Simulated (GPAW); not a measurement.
An input for GPAW 26.7.0 (Sr2GaSbO6 (I4/m)):

```python
import json
import numpy as np
from gpaw.mpi import world
from gpaw import GPAW

calc = GPAW('gs.gpw').fixed_density(kpts={'size': (4, 4, 4), 'gamma': True},
    nbands=186,
    convergence={'bands': 160},
    txt='nscf.txt')
calc.write('full.gpw', mode='all')
res = {}
kpts = calc.get_ibz_k_points()
res['kpts'] = kpts
res['eigenvalues'] = [calc.get_eigenvalues(kpt=k) for k in range(len(kpts))]
res['n_electrons'] = calc.get_number_of_electrons()

if world.rank == 0:
    with open('result.json', 'w') as f:
        json.dump(res, f, default=lambda x: x.tolist())
```

```sh
mpirun -n 8 gpaw python run.py
```

The stored states that it reads are on a 4×4×4 mesh. The structure is tetragonal, space group I4/m (No. 87). Conventional cell: a = 5.595 Å, b = 5.595 Å, c = 8.106 Å, α = 90.00°, β = 90.00°, γ = 90.00°. Nearest to Sr lie 12 O at 2.61 to 3.07 Å. Nearest to Ga lie 6 O at 2.00 to 2.04 Å. Sb has 6 O at 2.01 Å nearest. O has 1 Ga at 2.00 Å and 1 Sb at 2.01 Å and 4 Sr at 2.61 to 3.07 Å nearest. Nearest to O lie 1 Sb at 2.01 Å and 1 Ga at 2.04 Å and 4 Sr at 2.80 Å. Farther neighbours and most contacts between anions are not listed.

Question: How long will it take on 8 MPI ranks of Arm Neoverse V2, shared host, and how much memory?

It took 97 s; on shared hardware allow 49 s to 3.2 min. Peak host memory was 2.3 GiB.

[Paths, hosts, dates, memory and timing lines, banners, echoed tables and standing remarks are left out of the program output.]

[Logs are printed without paths, hosts, clocks, repeated set-up lines and the standing remarks that a program may print on its own settings, such as how far it seeks lower states.]

[Runs of the session that timed out or met a known fault of the program may be left out.]

[Hosts, paths, dates, database ids (printed as entryN), source tags and the programs' standing remarks are cut or masked in the printed files.]
